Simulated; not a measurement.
# How well the gap of LiBr (Fm-3m) can be computed, part 2 of 3

The study climbs from cheap functionals to G0W0 on LiBr (Fm-3m) and then asks what each convergence step is worth.

Density functionals, hybrids, G0W0, plane waves, PAW. Known limits of the many-body steps: not at the basis limit; no spin-orbit coupling; coarse k mesh.

So far. Step 6 (PBE0): The gap stands +1.91 eV against PBE. Step 7 (DDH-PBE0): The gap stands +2.24 eV against PBE; the share of exchange is 0.292, one over an ε∞ of 3.4.

In doubt: masses and optical values from hybrid runs of this build are listed as unsure (step 13), which bears on the screening that GW takes from such a start.

### Step 8. Dielectric tensor

ε∞ sets how strongly the crystal screens. Perturbation theory gives it with local fields and without a sum over empty bands.

This step: dielectric response by perturbation theory, PBE, plane waves, PAW; PAW set soft_1.

Contents of input.yaml:

```yaml
crystal:
  lattice:
    - [0.0, 2.75065, 2.75065]
    - [2.75065, 0.0, 2.75065]
    - [2.75065, 2.75065, 0.0]
  atoms:
    - { symbol: Li, position: [0.0, 0.0, 0.0] }
    - { symbol: Br, position: [0.5, 0.5, 0.5] }
kpoints:
  mp_grid: { grid: [6, 6, 6] }
hamiltonian:
  xc: pbe
  pseudopotentials: { kind: paw, paw: { folder: soft_1 } }
scf:
  occupations: { method: fixed }
dielectric: {}
```

On the command line:

```sh
$ dft run input.yaml --threads 24 --pin off --max-ram 82944MiB --backend cuda --events-out ev --progress --plain --runs-dir out --devices 1 --max-vram 78GiB
```

Numbers of over 12 decimals in the logs are rounded to 6 here.

Log:

```text
GPUs: using 1 of 1 available (devices: 1).
[...]
GPU FFT provider: cuFFT
GPU libraries: cuBLAS 13.8.1, cuFFT 12.4.0, cuSOLVER 12.3.2
[...]
Crystal: 2 atoms, lattice volume = 41.623 Å³
Basis set: ecut = 420 eV, 869 PW (Γ), exchange–correlation on 54×54×54 points (8 copies of the dense FFT grid, shifted against one another)
Bands: 9, of which v1, the nominal top of the filled ones, is band 5 counted from 1 (4 counted from 0)
Symmetry: 48 space group operations
k-points: 30 of 216 (irreducible under 8 space group operations, time reversal used)
[...]
GPU buffer pool allocated for 19683 grid points (all kernels)
[...]
SCF iter   1: F=—  HF=-2990.973151 eV  |F-HF|=—  |Δ(HF+E_count)|=         —  Δρ=2.41e-2  dr2=1.80e-1  ethr=3.10e-3  ⟨swp⟩=4.5  Hψ=1533  notcnv=0  defer=30
[...]
SCF iter   7: F=-2990.973270 eV  HF=-2990.973270 eV  |F-HF|=9.00e-11  |Δ(HF+E_count)|=   2.72e-9  Δρ=5.68e-7  dr2=8.88e-11  ethr=1.00e-12  ⟨swp⟩=3.2  Hψ=1596  notcnv=0
SCF 1 converged in 7 iterations: F = -2990.973270 eV  dr2 = 8.88e-11
[...]
the response reads at least the filled bands of the reference SCF and the lowest empty band at each k-point, and that SCF's band table does not vouch for those bands. The notice of the band table in this run's record says why
[...]
DFPT response loops at Γ: preconditioner auto → none (the input reference at scf.mixing.eps_inf says where Resta's filter doesn't serve); β = 0.50; Broyden in place of MSR1
── the response to a field inside a basis, on 6×6×6 k-points: an SCF that follows is theirs, and a resumed run solves both again ──
[...]
GPU FFT provider: cuFFT
GPU libraries: cuBLAS 13.8.1, cuFFT 12.4.0, cuSOLVER 12.3.2
[...]
Bands: 6, of which v1, the nominal top of the filled ones, is band 5 counted from 1 (4 counted from 0)
k-points: 28 of 216 (irreducible under 12 space group operations)
[...]
GPU buffer pool allocated for 19683 grid points (all kernels)
GPU transforms: band sums: pruned to the plane-wave sphere, on 25×25×25
Eigensolver: Dense (28 Hₖ)
[...]
SCF 1 converged in 2 iterations: F = -2990.973090 eV  dr2 = 3.87e-8
[...]
SCF converged after 7 iterations
Free energy (F): -2990.973270 eV
[...]
Internal energy: -2990.973270 eV  (E = F + TS)
E sigma→0 (E₀):  -2990.973270 eV
Fermi energy:    2.048858 eV
[...]
--- Band table (eV; the first three rows and the last of 30) ---
[...]
--- Dielectric response (ions clamped): 3 representative field directions + reference, inside a basis on a mesh of 216 k-points (Σ response iterations 12) ---
  ε∞ (high-frequency dielectric tensor):
        3.422548    -0.000000    -0.000000
       -0.000000     3.422548     0.000000
       -0.000000     0.000000     3.422548
  Born effective charges Z* (e; rows j = field, columns β = displacement):
    site 0:
         1.23856    0.00000   -0.00000
         0.00000    1.23856    0.00000
         0.00000   -0.00000    1.23856
    site 1:
        -1.23856   -0.00000    0.00000
        -0.00000   -1.23856   -0.00000
        -0.00000    0.00000   -1.23856
  Z* charge neutrality: 1.557e-3 e pre-enforcement
  solved inside a basis spanned on kpoints, on 6×6×6 k-points, its susceptibility summed on 10×10×10: ε∞ is read to err by 8.6e-3, Z* by 8.5e-3 e (field_mesh: kpoints solves on kpoints); Z* is corrected for what the basis lacks
```

Wall time 3 s (1 × NVIDIA GB200 (shared by 2 runs) with 24 threads of Arm Neoverse V2, shared host); peak memory 1.1 GiB.

This step gave:

* stated error of ε∞: 0.0086

One over ε∞ averages 0.29, somewhat over the quarter of exact exchange in PBE0.

High-frequency dielectric tensor:

```
3.42 0.00 0.00
0.00 3.42 0.00
0.00 0.00 3.42
```

### Step 9. G0W0, 6×6×6 mesh, 43 empty bands, screening to 60 eV, PAW set soft_1 files

Now the one-shot GW correction: screening in the RPA, then the self-energy of the levels asked for. This step takes PAW set soft_1 files.

This step: G0W0 on PBE, plane waves, PAW; PAW set soft_1.

Changes to input.yaml since step 8:

```diff
@@ -15,2 +15,7 @@
   occupations: { method: fixed }
-dielectric: {}
+gw:
+  n_empty_bands: 43
+  ecut_chi: 60
+  qp_bands: [v2, c2]
+  qp_kpoints: band_edges
+  screening: { model: contour_deformation }
```

Log:

```text
GPUs: using 1 of 1 available (devices: 1).
[...]
GPU FFT provider: cuFFT
GPU libraries: cuBLAS 13.8.1, cuFFT 12.4.0, cuSOLVER 12.3.2
[...]
Crystal: 2 atoms, lattice volume = 41.623 Å³
Basis set: ecut = 420 eV, 869 PW (Γ)
Bands: 9, of which v1, the nominal top of the filled ones, is band 5 counted from 1 (4 counted from 0)
Symmetry: 48 space group operations
[...]
k-points: 16 of 216
[...]
1     7     11.6253    -4.7398    -3.7669    -9.4092  0.8220    12.5377    12.5278  root
[...]
14     4      0.2888   -18.0684     2.7800   -13.8781  0.7928    -1.1482    -1.1215  root
    14     5      1.2181   -19.0038     2.6005   -15.1248  0.8006    -0.0792    -0.0603  root
    14     6      9.7268    -4.6929    -3.6416    -9.2420  0.8305    10.6427    10.6344  root
    14     7      9.9356    -5.2927    -3.6022    -9.8403  0.8273    10.8901    10.8809  root
[key lines of the parts left out:]
SCF converged after 6 iterations
Free energy (F): -2990.973283 eV
Fermi energy:    2.048908 eV
```

Wall time 3.1 s (1 × NVIDIA GB200 (shared by 2 runs) with 24 threads); peak memory 1.1 GiB.

Numbers from this step:

```
bands summed                                 : 48
RPA ε∞ on this mesh (eigenvalues)            : 3.168, 3.168, 3.168
plane waves in the screening matrix          : 59
G0W0 gap on the mesh                         : 6.814 eV
k of the valence top                         : 0, 0, 0
k of the conduction bottom                   : 0, 0, 0
starting gap on the mesh                     : 4.939 eV
least direct G0W0 gap on the computed points : 6.814 eV
```

The gap on the mesh goes from 4.94 eV to 6.81 eV, a correction of +1.88 eV. Between the two edge states, bare exchange in place of the xc potential would open the gap by 7.73 eV, and correlation takes back 5.86 eV.

### Step 10. G0W0, 6×6×6 mesh, 124 empty bands, screening to 120 eV, PAW set soft_1 files

Another rung: the empty bands reach about as high as the screening cutoff, so the two stay in balance.

Changes to input.yaml since step 9:

```diff
@@ -16,4 +16,4 @@
 gw:
-  n_empty_bands: 43
-  ecut_chi: 60
+  n_empty_bands: 124
+  ecut_chi: 120
   qp_bands: [v2, c2]
```

Log:

```text
GPUs: using 1 of 1 available (devices: 1).
[...]
GPU FFT provider: cuFFT
GPU libraries: cuBLAS 13.8.1, cuFFT 12.4.0, cuSOLVER 12.3.2
[...]
Crystal: 2 atoms, lattice volume = 41.623 Å³
Basis set: ecut = 420 eV, 869 PW (Γ)
Bands: 9, of which v1, the nominal top of the filled ones, is band 5 counted from 1 (4 counted from 0)
Symmetry: 48 space group operations
[...]
k-points: 16 of 216
[...]
1     7     11.6253    -4.7398    -3.9499    -9.4092  0.8207    12.3509    12.3449  root
[...]
14     4      0.2888   -18.0684     2.5072   -13.8781  0.7887    -1.4334    -1.3944  root
    14     5      1.2181   -19.0038     2.2812   -15.1248  0.7958    -0.4100    -0.3797  root
    14     6      9.7268    -4.6929    -3.7983    -9.2420  0.8294    10.4832    10.4777  root
    14     7      9.9356    -5.2927    -3.7754    -9.8403  0.8259    10.7137    10.7077  root
[key lines of the parts left out:]
SCF converged after 6 iterations
Free energy (F): -2990.973283 eV
Fermi energy:    2.048908 eV
```

Wall time 3.7 s (1 × NVIDIA GB200 (shared by 2 runs) with 24 threads); peak memory 1.1 GiB; 12 s of CPU time.

This step gave:

```
bands summed                                 : 129
RPA ε∞ on this mesh (eigenvalues)            : 3.164, 3.164, 3.164
plane waves in the screening matrix          : 137
G0W0 gap on the mesh                         : 7.069 eV
k of the valence top                         : 0, 0, 0
k of the conduction bottom                   : 0, 0, 0
starting gap on the mesh                     : 4.939 eV
least direct G0W0 gap on the computed points : 7.069 eV
```

Against the run with 6×6×6 mesh, 43 empty bands, screening to 60 eV, PAW set soft_1 files, the gap moves by +0.26 eV.

### Step 11. G0W0, 6×6×6 mesh, 267 empty bands, screening to 200 eV, PAW set soft_1 files

Changes to input.yaml since step 10:

```diff
@@ -16,4 +16,4 @@
 gw:
-  n_empty_bands: 124
-  ecut_chi: 120
+  n_empty_bands: 267
+  ecut_chi: 200.0
   qp_bands: [v2, c2]
```

Log:

```text
GPUs: using 1 of 1 available (devices: 1).
[...]
GPU FFT provider: cuFFT
GPU libraries: cuBLAS 13.8.1, cuFFT 12.4.0, cuSOLVER 12.3.2
[...]
Crystal: 2 atoms, lattice volume = 41.623 Å³
Basis set: ecut = 420 eV, 869 PW (Γ)
Bands: 9, of which v1, the nominal top of the filled ones, is band 5 counted from 1 (4 counted from 0)
Symmetry: 48 space group operations
[...]
k-points: 16 of 216
[...]
GPU buffer pool allocated for 19683 grid points (all kernels)
[...]
SCF iter   1: F=—  HF=-2990.973075 eV  |F-HF|=—  |Δ(HF+E_count)|=         —  Δρ=2.41e-2  dr2=1.80e-1  ethr=3.10e-3  ⟨swp⟩=4.4  Hψ=814  notcnv=0  defer=15
[...]
SCF iter   6: F=-2990.973283 eV  HF=-2990.973283 eV  |F-HF|=3.16e-9  |Δ(HF+E_count)|=   3.50e-7  Δρ=2.99e-6  dr2=3.38e-9  ethr=1.00e-9  ⟨swp⟩=5.3  Hψ=667  notcnv=0
SCF 1 converged in 6 iterations: F = -2990.973283 eV  dr2 = 3.38e-9
[...]
G₀W₀ screening: q 1/16
[... further progress lines ...]
[...]
SCF converged after 6 iterations
Free energy (F): -2990.973283 eV
[...]
Internal energy: -2990.973283 eV  (E = F + TS)
E sigma→0 (E₀):  -2990.973283 eV
Fermi energy:    2.048908 eV
[...]
--- Band table (eV; the first three rows and the last of 16) ---
[...]
0     4      2.0489   -19.8568     1.9090   -16.2632  0.7996     0.3339     0.3644  root
     0     5      2.0489   -19.8568     1.9090   -16.2632  0.7996     0.3339     0.3644  root
     0     6      6.9876    -6.2597    -3.5605   -10.3967  0.8380     7.5667     7.5641  root
     0     7     12.5616    -4.3974    -3.9988    -9.0857  0.8223    13.2568    13.2512  root
     1     4      1.9778   -19.8081     1.9289   -16.1853  0.7992     0.2528     0.2840  root
     1     5      1.9778   -19.8081     1.9289   -16.1853  0.7992     0.2528     0.2840  root
     1     6      7.7677    -6.3665    -3.6468   -10.6220  0.8341     8.3795     8.3765  root
     1     7     11.6253    -4.7398    -4.0188    -9.4092  0.8203    12.2808    12.2759  root
     2     4      1.8475   -19.7434     1.9673   -16.0642  0.7984     0.1033     0.1357  root
     2     5      1.8475   -19.7434     1.9673   -16.0642  0.7984     0.1033     0.1357  root
     2     6      7.9179    -4.9236    -3.5926    -9.1055  0.8381     8.5100     8.5072  root
     2     7     10.6518    -3.8332    -3.9309    -8.5428  0.8277    11.4367    11.4305  root
     3     4      1.7877   -19.7239     1.9852   -16.0184  0.7980     0.0345     0.0675  root
     3     5      1.7877   -19.7239     1.9852   -16.0184  0.7980     0.0345     0.0675  root
     3     6      7.6756    -4.6144    -3.5236    -8.7059  0.8403     8.2460     8.2435  root
     3     7     10.1588    -3.8343    -3.8414    -8.4482  0.8309    10.9370    10.9312  root
     4     4      1.7271   -19.4832     1.9910   -15.7761  0.7978    -0.0222     0.0110  root
     4     5      1.7271   -19.4832     1.9910   -15.7761  0.7978    -0.0222     0.0110  root
     4     6      8.3103    -7.0705    -3.7292   -11.4365  0.8293     8.9506     8.9471  root
     4     7     11.1245    -3.9051    -3.8107    -8.2839  0.8300    11.6959    11.6926  root
     6     4      1.1216   -18.7615     2.1151   -14.8897  0.7947    -0.6730    -0.6351  root
     6     5      1.5356   -19.3827     2.0438   -15.6003  0.7966    -0.2380    -0.2030  root
     6     6      8.6327    -5.0341    -3.6508    -9.2999  0.8347     9.2509     9.2476  root
     6     7     10.0211    -4.6682    -3.8495    -9.2541  0.8277    10.7629    10.7576  root
[...]
12     4      0.9134   -18.7946     2.2214   -14.7816  0.7922    -0.9188    -0.8782  root
    12     5      0.9134   -18.7946     2.2214   -14.7816  0.7922    -0.9188    -0.8782  root
    12     6      8.2910    -4.9996    -3.5837    -9.2253  0.8342     8.9365     8.9329  root
    12     7      9.1660    -3.9342    -3.5005    -7.9178  0.8396     9.6510     9.6491  root
    14     4      0.2888   -18.0684     2.3688   -13.8781  0.7879    -1.5792    -1.5328  root
    14     5      1.2181   -19.0038     2.1177   -15.1248  0.7948    -0.5808    -0.5432  root
    14     6      9.7268    -4.6929    -3.8604    -9.2420  0.8291    10.4202    10.4156  root
    14     7      9.9356    -5.2927    -3.8327    -9.8403  0.8254    10.6555    10.6504  root
```

Elapsed: 7.9 s, on 1 × NVIDIA GB200 (shared by 2 runs) with 24 threads; peak memory 1.2 GiB; 22 s of CPU time.

Numbers from this step:

| Property | Result |
| --- | --- |
| bands summed | 272 |
| RPA ε∞ on this mesh (eigenvalues) | 3.163, 3.163, 3.163 |
| plane waves in the screening matrix | 283 |
| q-points in the mesh | 216 |
| G0W0 gap on the mesh | 7.200 eV |
| k of the valence top | 0, 0, 0 |
| k of the conduction bottom | 0, 0, 0 |
| starting gap on the mesh | 4.939 eV |
| Z at the valence top | 0.7996 |
| Z at the conduction bottom | 0.8380 |
| least direct G0W0 gap on the computed points | 7.200 eV |

Against the run with 6×6×6 mesh, 124 empty bands, screening to 120 eV, PAW set soft_1 files, the gap moves by +0.13 eV.

Limits: finite bands, cutoff and mesh; no spin-orbit coupling. v1 is the top filled band, c1 the lowest empty one. Levels before and after the correction, in eV, zero at the valence-band top of each column:

```
           conduction bottom  valence top
Kohn-Sham               4.94         0.00
     G0W0               7.20         0.00
```

```
             level  occupation  energy (eV)
Kohn-Sham  Γ v2-v1           2        0.000
Kohn-Sham     Γ c1           0        4.939
Kohn-Sham     Γ c2           0       10.513
     G0W0  Γ v2-v1           2        0.000
     G0W0     Γ c1           0        7.200
     G0W0     Γ c2           0       12.887
```

How the two edges are built up, in eV (the quasiparticle level is the starting level plus Σx plus Σc less Vxc):

| run | edge | start | Σx | Σc | Vxc | Z | QP |
| --- | --- | --- | --- | --- | --- | --- | --- |
| 48 bands | valence top | 2.05 | -19.86 | 2.47 | -16.26 | 0.81 | 0.92 |
| 48 bands | conduction bottom | 6.99 | -6.26 | -3.39 | -10.40 | 0.84 | 7.73 |
| 129 bands | valence top | 2.05 | -19.86 | 2.10 | -16.26 | 0.80 | 0.55 |
| 129 bands | conduction bottom | 6.99 | -6.26 | -3.50 | -10.40 | 0.84 | 7.62 |
| 272 bands | valence top | 2.05 | -19.86 | 1.91 | -16.26 | 0.80 | 0.36 |
| 272 bands | conduction bottom | 6.99 | -6.26 | -3.56 | -10.40 | 0.84 | 7.56 |

### Step 12. G0W0@PBE, 4×4×4 mesh, 124 empty bands, screening to 120 eV, PAW set soft_1 files

A second mesh at equal bands and cutoff isolates the sampling error. Bands and cutoff differ from the step before, so it is read against an earlier run that matches them.

Changes to input.yaml since step 11:

```diff
@@ -9,3 +9,3 @@
 kpoints:
-  mp_grid: { grid: [6, 6, 6] }
+  mp_grid: { grid: [4, 4, 4] }
 hamiltonian:
@@ -16,4 +16,4 @@
 gw:
-  n_empty_bands: 267
-  ecut_chi: 200.0
+  n_empty_bands: 124
+  ecut_chi: 120
   qp_bands: [v2, c2]
```

Log:

```text
GPUs: using 1 of 1 available (devices: 1).
[...]
GPU FFT provider: cuFFT
GPU libraries: cuBLAS 13.8.1, cuFFT 12.4.0, cuSOLVER 12.3.2
[...]
Crystal: 2 atoms, lattice volume = 41.623 Å³
Basis set: ecut = 420 eV, 869 PW (Γ)
Bands: 9, of which v1, the nominal top of the filled ones, is band 5 counted from 1 (4 counted from 0)
Symmetry: 48 space group operations
[...]
k-points: 8 of 64
[...]
1     7     11.2512    -3.8139    -4.0196    -8.6466  0.8220    12.0719    12.0643  root
[...]
6     4      0.9207   -18.8295     2.4211   -14.7787  0.7922    -0.7426    -0.7090  root
     6     5      0.9207   -18.8295     2.4211   -14.7787  0.7922    -0.7426    -0.7090  root
     6     6      8.2933    -4.9657    -3.5993    -9.2219  0.8320     8.9540     8.9501  root
     6     7      9.1702    -3.8944    -3.5087    -7.9124  0.8370     9.6818     9.6795  root
[key lines of the parts left out:]
SCF converged after 6 iterations
Free energy (F): -2990.963020 eV
Fermi energy:    2.057130 eV
```

Elapsed: 1.9 s, on 1 × NVIDIA GB200 (shared by 2 runs) with 24 threads; peak memory 1.1 GiB; 4.2 s of CPU time.

This step gave:

```
bands summed                                 : 129
RPA ε∞ on this mesh (eigenvalues)            : 3.325, 3.325, 3.325
plane waves in the screening matrix          : 137
G0W0 gap on the mesh                         : 7.063 eV
k of the valence top                         : 0, 0, 0
k of the conduction bottom                   : 0, 0, 0
starting gap on the mesh                     : 4.936 eV
least direct G0W0 gap on the computed points : 7.063 eV
```

Against the run with 6×6×6 mesh, 124 empty bands, screening to 120 eV, PAW set soft_1 files, the gap moves by −0.006 eV.

### Step 13. G0W0@HSE06, 6×6×6 mesh, 124 empty bands, screening to 120 eV, PAW set soft_1 files

The same correction from a different start measures what one shot leaves open.

This step: G0W0 on HSE06, plane waves, PAW; PAW set soft_1.

Changes to input.yaml since step 12:

```diff
@@ -9,5 +9,5 @@
 kpoints:
-  mp_grid: { grid: [4, 4, 4] }
+  mp_grid: { grid: [6, 6, 6] }
 hamiltonian:
-  xc: pbe
+  xc: hse06
   pseudopotentials: { kind: paw, paw: { folder: soft_1 } }
```

Log:

```text
GPUs: using 1 of 1 available (devices: 1).
[...]
Crystal: 2 atoms, lattice volume = 41.623 Å³
Basis set: ecut = 420 eV, 869 PW (Γ)
Bands: 9, of which v1, the nominal top of the filled ones, is band 5 counted from 1 (4 counted from 0)
Symmetry: 48 space group operations
[...]
k-points: 16 of 216
[...]
1     5      1.1521   -19.8155     1.8331   -17.0100  0.8249     0.1724     0.1797  root
     1     6      8.1803    -6.1556    -3.4095   -10.0979  0.8544     8.7149     8.7131  root
     1     7     12.0934    -4.6014    -3.6823    -8.8073  0.8437    12.6193    12.6170  root
[...]
14     4     -0.6541   -18.1775     2.1470   -14.9393  0.8152    -1.7569    -1.7453  root
    14     5      0.3375   -19.0605     1.9664   -16.0587  0.8211    -0.7071    -0.6979  root
    14     6     10.1812    -4.5882    -3.5615    -8.7080  0.8504    10.7418    10.7395  root
    14     7     10.3809    -5.1067    -3.5322    -9.2254  0.8478    10.9701    10.9675  root
```

It took 9.9 s on 1 × NVIDIA GB200 (shared by 2 runs) with 24 threads; peak memory 1.2 GiB; 30 s of CPU time.

Numbers from this step:

- bands summed: 129
- RPA ε∞ on this mesh (eigenvalues): 2.800, 2.800, 2.800
- plane waves in the screening matrix: 137
- G0W0 gap on the mesh: 7.622 eV
- k of the valence top: 0, 0, 0
- k of the conduction bottom: 0, 0, 0
- starting gap on the mesh: 6.152 eV
- least direct G0W0 gap on the computed points: 7.622 eV

Against the run with 6×6×6 mesh, 124 empty bands, screening to 120 eV, PAW set soft_1 files on PBE, the gap moves by +0.55 eV, while the start moved by +1.21 eV.

(Continued in part 3 of 3.)

[Paths, hosts, dates, memory and timing lines, banners, echoed tables and standing remarks are left out of the program output.]

[Logs are printed without paths, hosts, clocks, repeated set-up lines and the standing remarks that a program may print on its own settings, such as how far it seeks lower states.]

[Runs of the session that timed out or met a known fault of the program may be left out.]

[Cells called generated may have been cut or substituted from an entry of the Crystallography Open Database or the Materials Project.]

[Hosts, paths, dates, database ids (printed as entryN), source tags and the programs' standing remarks are cut or masked in the printed files.]
